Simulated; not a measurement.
# NaBH6N2: valence-band photoemission, part 3 of 6

What would valence photoemission of NaBH6N2 look like, and what sets its shape?

DFT, r2SCAN, plane-wave PAW, default files, scalar-relativistic (the session's first sound run).

So far. Step 2 (Self-consistent run, DOS and bands): At this level the gap is 4.77 eV on the path.

### 3. With PBEsol

This step: DFT, PBEsol, plane-wave PAW, default files, scalar-relativistic.

The run is repeated with PBEsol on the same cell, to see how much the levels hang on the functional.

Contents of input.yaml:

```yaml
crystal:
  lattice:
    - [4.97456, 0.0, 0.0]
    - [0.0, 7.9607, 0.0]
    - [-4.3569432416, 0.0, 9.2730450743]
  atoms:
    - { symbol: Na, position: [0.6343, 0.59068, 0.82615] }
    - { symbol: Na, position: [0.3657, 0.09068, 0.67385] }
    - { symbol: Na, position: [0.3657, 0.40932, 0.17385] }
    - { symbol: Na, position: [0.6343, 0.90932, 0.32615] }
    - { symbol: "N", position: [0.2004, 0.9066, 0.8104] }
    - { symbol: "N", position: [0.7996, 0.4066, 0.6896] }
    - { symbol: "N", position: [0.7996, 0.0934, 0.1896] }
    - { symbol: "N", position: [0.2004, 0.5934, 0.3104] }
    - { symbol: "N", position: [0.42721, 0.80537, 0.92211] }
    - { symbol: "N", position: [0.57279, 0.30537, 0.57789] }
    - { symbol: "N", position: [0.57279, 0.19463, 0.07789] }
    - { symbol: "N", position: [0.42721, 0.69463, 0.42211] }
    - { symbol: B, position: [0.3295, 0.7408, 0.03695] }
    - { symbol: B, position: [0.6705, 0.2408, 0.46305] }
    - { symbol: B, position: [0.6705, 0.2592, 0.96305] }
    - { symbol: B, position: [0.3295, 0.7592, 0.53695] }
    - { symbol: H, position: [0.0614, 0.9564, 0.8521] }
    - { symbol: H, position: [0.9386, 0.4564, 0.6479] }
    - { symbol: H, position: [0.9386, 0.0436, 0.1479] }
    - { symbol: H, position: [0.0614, 0.5436, 0.3521] }
    - { symbol: H, position: [0.1314, 0.6342, 0.9836] }
    - { symbol: H, position: [0.8686, 0.1342, 0.5164] }
    - { symbol: H, position: [0.8686, 0.3658, 0.0164] }
    - { symbol: H, position: [0.1314, 0.8658, 0.4836] }
    - { symbol: H, position: [0.0699, 0.826, 0.73014] }
    - { symbol: H, position: [0.9301, 0.326, 0.76986] }
    - { symbol: H, position: [0.9301, 0.174, 0.26986] }
    - { symbol: H, position: [0.0699, 0.674, 0.23014] }
    - { symbol: H, position: [0.6073, 0.88349, 0.96728] }
    - { symbol: H, position: [0.3927, 0.38349, 0.53272] }
    - { symbol: H, position: [0.3927, 0.11651, 0.03272] }
    - { symbol: H, position: [0.6073, 0.61651, 0.46728] }
    - { symbol: H, position: [0.5446, 0.6762, 0.13717] }
    - { symbol: H, position: [0.4554, 0.1762, 0.36283] }
    - { symbol: H, position: [0.4554, 0.3238, 0.86283] }
    - { symbol: H, position: [0.5446, 0.8238, 0.63717] }
    - { symbol: H, position: [0.227, 0.8558, 0.0866] }
    - { symbol: H, position: [0.773, 0.3558, 0.4134] }
    - { symbol: H, position: [0.773, 0.1442, 0.9134] }
    - { symbol: H, position: [0.227, 0.6442, 0.5866] }
kpoints:
  mp_grid: { grid: [4, 4, 2] }
  band_path:
    path:
      - [0.0, 0.0, 0.0]
      - [0.0, 0.5, 0.0]
      - [0.0, 0.5, 0.5]
      - [0.0, 0.0, 0.5]
      - [0.0, 0.0, 0.0]
      - [-0.5, 0.0, 0.5]
      - [-0.5, 0.5, 0.5]
      - [0.0, 0.5, 0.0]
      - [-0.5, 0.5, 0.0]
      - [-0.5, 0.0, 0.0]
    npoints: 6
scf:
  occupations: { method: fermi_dirac, width: 0.02 }
  n_extra_bands: 40
hamiltonian:
  xc: pbesol
  pseudopotentials: { kind: paw }
output:
  forces: true
  stress: true
  dos:
    projected:
      site_lists:
        Na: [0, 1, 2, 3]
        "N": [4, 5, 6, 7, 8, 9, 10, 11]
        B: [12, 13, 14, 15]
        H: [16, 17, 18, 19, 20, 21, 22, 23, 24, 25, 26, 27, 28, 29, 30, 31, 32, 33, 34, 35, 36, 37, 38, 39]
    de: 0.05
    e_range: [-30, 12]
    nscf_kmesh: { grid: [8, 4, 4] }
  fatbands: true
```

On the command line:

```sh
$ dft run input.yaml --threads 4 --pin off --max-ram 8192MiB --backend cpu --events-out ev --progress --plain --runs-dir out
```

Numbers of over 12 decimals in the logs are rounded to 6 here.

Output:

```text
[...]
Crystal: 40 atoms, lattice volume = 367.222 Å³
Basis set: ecut = 420 eV, 7223 PW (Γ), exchange–correlation on 72×108×144 points (8 copies of the dense FFT grid, shifted against one another)
Bands: 96, of which v1, the nominal top of the filled ones, is band 56 counted from 1 (55 counted from 0)
Symmetry: 4 space group operations
[...]
k-points: 18 of 32
[...]
SCF iter   1: F=—  HF=-9927.554012 eV  |F-HF|=—  |Δ(HF+E_count)|=         —  Δρ=6.84e-3  dr2=1.47e-1  ethr=1.77e-3  ⟨swp⟩=6.0  Hψ=7710  notcnv=0  defer=196
[...]
SCF iter   8: F=-9927.509458 eV  HF=-9927.509458 eV  |F-HF|=1.09e-9  |Δ(HF+E_count)|=   1.19e-7  Δρ=3.99e-6  dr2=5.85e-8  ethr=8.93e-11  ⟨swp⟩=13.4  Hψ=10049  notcnv=0
SCF 1 converged in 8 iterations: F = -9927.509458 eV  dr2 = 5.85e-8
[...]
NSCF: frozen V_eff on 55 k-points
[...]
SCF converged after 8 iterations
Free energy (F): -9927.509458 eV
[...]
Internal energy: -9927.509458 eV  (E = F + TS)
E sigma→0 (E₀):  -9927.509458 eV
Fermi energy:    2.676819 eV
[...]
--- Forces (eV/Å), atoms counted from 1 ---
  atom   1  Na    -0.05879563     0.02898699     0.00511955
  atom   2  Na     0.05879563     0.02898699    -0.00511955
  atom   3  Na     0.05879563    -0.02898699    -0.00511955
  atom   4  Na    -0.05879563    -0.02898699     0.00511955
  atom   5  N      0.17297188    -0.25586997     0.33051865
  atom   6  N     -0.17297188    -0.25586997    -0.33051865
  atom   7  N     -0.17297188     0.25586997    -0.33051865
  atom   8  N      0.17297188     0.25586997     0.33051865
  atom   9  N     -0.35359302     0.16723317    -0.21695677
  atom  10  N      0.35359302     0.16723317     0.21695677
  atom  11  N      0.35359302    -0.16723317     0.21695677
  atom  12  N     -0.35359302    -0.16723317    -0.21695677
  atom  13  B      0.17810777     0.10226971    -0.21800321
  atom  14  B     -0.17810777     0.10226971     0.21800321
  atom  15  B     -0.17810777    -0.10226971     0.21800321
  atom  16  B      0.17810777    -0.10226971    -0.21800321
  atom  17  H     -0.05533117    -0.01095951     0.05034428
  atom  18  H      0.05533117    -0.01095951    -0.05034428
  atom  19  H      0.05533117     0.01095951    -0.05034428
  atom  20  H     -0.05533117     0.01095951     0.05034428
  atom  21  H     -0.02929283    -0.09534996     0.00791605
  atom  22  H      0.02929283    -0.09534996    -0.00791605
  atom  23  H      0.02929283     0.09534996    -0.00791605
  atom  24  H     -0.02929283     0.09534996     0.00791605
  atom  25  H     -0.01949866    -0.07313694    -0.02160119
  atom  26  H      0.01949866    -0.07313694     0.02160119
  atom  27  H      0.01949866     0.07313694     0.02160119
  atom  28  H     -0.01949866     0.07313694    -0.02160119
  atom  29  H      0.03430117     0.08235020     0.02529875
  atom  30  H     -0.03430117     0.08235020    -0.02529875
  atom  31  H     -0.03430117    -0.08235020    -0.02529875
  atom  32  H      0.03430117    -0.08235020     0.02529875
  atom  33  H      0.08291058    -0.01868724     0.07919405
  atom  34  H     -0.08291058    -0.01868724    -0.07919405
  atom  35  H     -0.08291058     0.01868724    -0.07919405
  atom  36  H      0.08291058     0.01868724     0.07919405
  atom  37  H     -0.06308576     0.07016741     0.02956455
  atom  38  H      0.06308576     0.07016741    -0.02956455
  atom  39  H      0.06308576    -0.07016741    -0.02956455
  atom  40  H     -0.06308576    -0.07016741     0.02956455
  max |Σ_I F_I| component: 8.33e-17 eV/Å
--- Stress (GPa, compression-positive) ---
       -0.268208      -0.000000      -0.033872
       -0.000000      -0.505669       0.000000
       -0.033877       0.000000      -1.229439
  P = ⅓ Tr σ = -0.6678 GPa (-6.678 kbar)
--- Band table (eV; the first three rows and the last of 18) ---
  k-point 0: bands = [... 52 lower, 0.1517, 0.1552, 0.4175, 0.6119, 4.8592, 5.3455, 5.4158, 5.6390, ... 36 higher]
  k-point 1: bands = [... 52 lower, 0.1200, 0.1200, 0.5149, 0.5149, 4.9913, 4.9913, 5.9475, 5.9475, ... 36 higher]
  k-point 2: bands = [... 52 lower, 0.1427, 0.1491, 0.4590, 0.5963, 4.9954, 5.4350, 5.4815, 5.4961, ... 36 higher]
  k-point 17: bands = [... 52 lower, 0.1487, 0.1487, 0.3544, 0.3544, 5.4370, 5.4370, 5.8172, 5.8172, ... 36 higher]
```

Run time: 44 s. Hardware: 4 threads of Intel Xeon at 2.60GHz (Ice Lake), shared host; peak memory 1.6 GiB; 2.9 min of CPU time.

Numbers from this step:

```yaml
free_energy: -9927.5095 eV
fermi_energy: 2.677 eV
pressure: -0.6678 GPa
gap_on_the_k_mesh: 4.119 eV
share_of_occupied_states_in_no_projected_shell: 0.0055 of the occupied states in the window
gap_on_the_path: 4.166 eV
least_direct_gap_on_the_path: 4.179 eV
valence_top_on_path: 6.00e-4 eV
```

Electronic bands along the path, in eV, zero at the valence-band maximum; v1 is the highest filled band, c1 the lowest empty one:

```csv
point,v4,v3,v2,v1,c1,c2,c3,c4
Γ,-0.46,-0.46,-0.19,0.00,4.25,4.73,4.80,5.03
halfway,-0.47,-0.46,-0.15,-0.02,4.38,4.82,4.87,4.88
Z,-0.47,-0.47,-0.07,-0.07,4.67,4.67,4.91,4.91
halfway,-0.47,-0.47,-0.08,-0.08,4.67,4.67,4.84,4.84
D,-0.47,-0.47,-0.09,-0.09,4.67,4.67,4.78,4.78
halfway,-0.48,-0.48,-0.09,-0.09,4.46,4.46,5.12,5.12
B,-0.49,-0.49,-0.10,-0.10,4.38,4.38,5.34,5.34
halfway,-0.47,-0.47,-0.17,-0.03,4.27,4.55,5.06,5.16
Γ,-0.46,-0.46,-0.19,0.00,4.25,4.73,4.80,5.03
halfway,-0.52,-0.50,-0.19,-0.01,4.17,4.66,5.09,5.15
A,-0.56,-0.56,-0.10,-0.10,4.49,4.49,5.29,5.29
halfway,-0.52,-0.52,-0.16,-0.16,4.61,4.61,5.32,5.32
E,-0.46,-0.46,-0.26,-0.26,4.83,4.83,5.21,5.21
halfway,-0.49,-0.49,-0.16,-0.16,4.69,4.69,4.99,4.99
Z,-0.47,-0.47,-0.07,-0.07,4.67,4.67,4.91,4.91
halfway,-0.49,-0.49,-0.14,-0.14,4.63,4.63,5.08,5.08
C2,-0.51,-0.51,-0.19,-0.19,4.72,4.72,5.22,5.22
halfway,-0.58,-0.44,-0.20,-0.11,4.55,4.77,5.09,5.33
Y2,-0.60,-0.43,-0.16,-0.06,4.48,4.86,5.00,5.01
```

Of the projections kept (Na s, N s, N p, B s, B p, H s, not projected), the largest for each band there; the rest of the weight can lie on other orbitals:

```
point        v4        v3        v2        v1         c1         c2                  c3                  c4
    Γ  N p 0.63  N p 0.63  N p 0.63  N p 0.61  Na s 0.36   H s 0.24            H s 0.31            H s 0.25
    Z  N p 0.58  N p 0.58  N p 0.65  N p 0.65  Na s 0.32  Na s 0.32            H s 0.29            H s 0.29
    D  N p 0.56  N p 0.56  N p 0.65  N p 0.65  Na s 0.32  Na s 0.32           Na s 0.26           Na s 0.26
    B  N p 0.62  N p 0.62  N p 0.62  N p 0.62  Na s 0.32  Na s 0.32            H s 0.33            H s 0.33
    Γ  N p 0.63  N p 0.63  N p 0.63  N p 0.61  Na s 0.36   H s 0.24            H s 0.31            H s 0.25
    A  N p 0.69  N p 0.69  N p 0.59  N p 0.59   H s 0.29   H s 0.29  not projected 0.31  not projected 0.31
```

Maxima picked by a test of local sharpness, so broad peaks and shoulders can be missing; peaks within 0.45 eV of a curve's cut are left out. Valence peaks, by row, the first 40 of 58 rows:

```csv
photon energy (eV),binding energy (eV),height (% of the maximum within 13 eV),main shell,its share (%)
21.2,7.674,61.47,N 2p,56.63
21.2,7.124,62.98,N 2p,69.53
21.2,6.824,59.9,N 2p,70.75
21.2,6.074,100,N 2p,77.7
21.2,4.624,43.52,N 2p,48.69
21.2,4.324,48.19,N 2p,47.46
21.2,2.574,66.69,H 1s,44.01
21.2,1.024,74.29,N 2p,81.09
21.2,0.4737,59.83,N 2p,72.51
21.2,0.1737,53.49,N 2p,71.23
100,21.82,1720,Na 2p,99.93
100,18.22,149.1,N 2s,87.1
100,13.12,143.5,N 2s,76.44
100,7.674,63.91,N 2p,65.76
100,7.124,63.01,N 2p,83.87
100,6.824,58.17,N 2p,87.93
100,6.074,100,N 2p,93.77
100,4.624,40.06,N 2p,63.84
100,4.374,43.56,N 2p,63.46
100,2.574,35.46,N 2p,56.25
100,1.024,85.01,N 2p,85.51
100,0.4737,61.94,N 2p,84.53
100,0.1737,54.42,N 2p,84.48
1487,21.82,465.5,Na 2p,99.73
1487,18.22,210.6,N 2s,98.41
1487,13.12,180.3,N 2s,97.08
1487,7.674,17.86,B 2s,71.37
1487,7.124,10.08,B 2s,36.32
1487,6.074,8.183,N 2p,70.32
1487,4.624,14.47,N 2s,65.63
1487,4.374,15.39,N 2s,65.43
1487,2.574,7.677,N 2s,67.02
1487,1.074,19.03,N 2s,69.32
1487,0.4737,13.43,N 2s,67.91
1487,0.1737,11.45,N 2s,67.37
2984,21.82,241.6,Na 2p,99.47
2984,18.22,211.4,N 2s,98.81
2984,13.12,180.3,N 2s,97.82
2984,7.674,15.01,B 2s,76.13
2984,7.124,7.761,B 2s,42.29
```

Spectra as before, but with a recipe of its own (widths, and in some runs the light), which changes peak heights and what is resolved: Gaussian 0.2 eV, Lorentzian 0.2 eV plus 0 times the binding energy, linear light, analyser at 10°, Fermi edge at 77 K; some photon energies differ too.

The two runs compared:

```csv
quantity,this run,base run,difference
gap on the path (eV),4.1664,4.7735,-0.607
least direct gap on the path (eV),4.1791,4.7881,-0.609
gap on the k-mesh (eV),4.1190,4.7376,-0.619
```

The two runs differ clearly in the gap on the k-mesh: 4.12 eV against 4.74 eV.

At this level the gap is 4.17 eV on the path.

(Continued in part 4 of 6.)

[Logs are printed without paths, hosts, clocks, repeated set-up lines and the standing remarks that a program may print on its own settings, such as how far it seeks lower states.]

[Hosts, paths, dates, database ids (printed as entryN), source tags and the programs' standing remarks are cut or masked in the printed files.]

[Maps of the electrostatic potential energy from the program leave out the sawtooth potential of an applied field or a dipole correction, so their vacuum need not be flat; work functions include it.]

[Peak lists hold at most the 14 tallest peaks of each spectrum; further lines can be left out.]
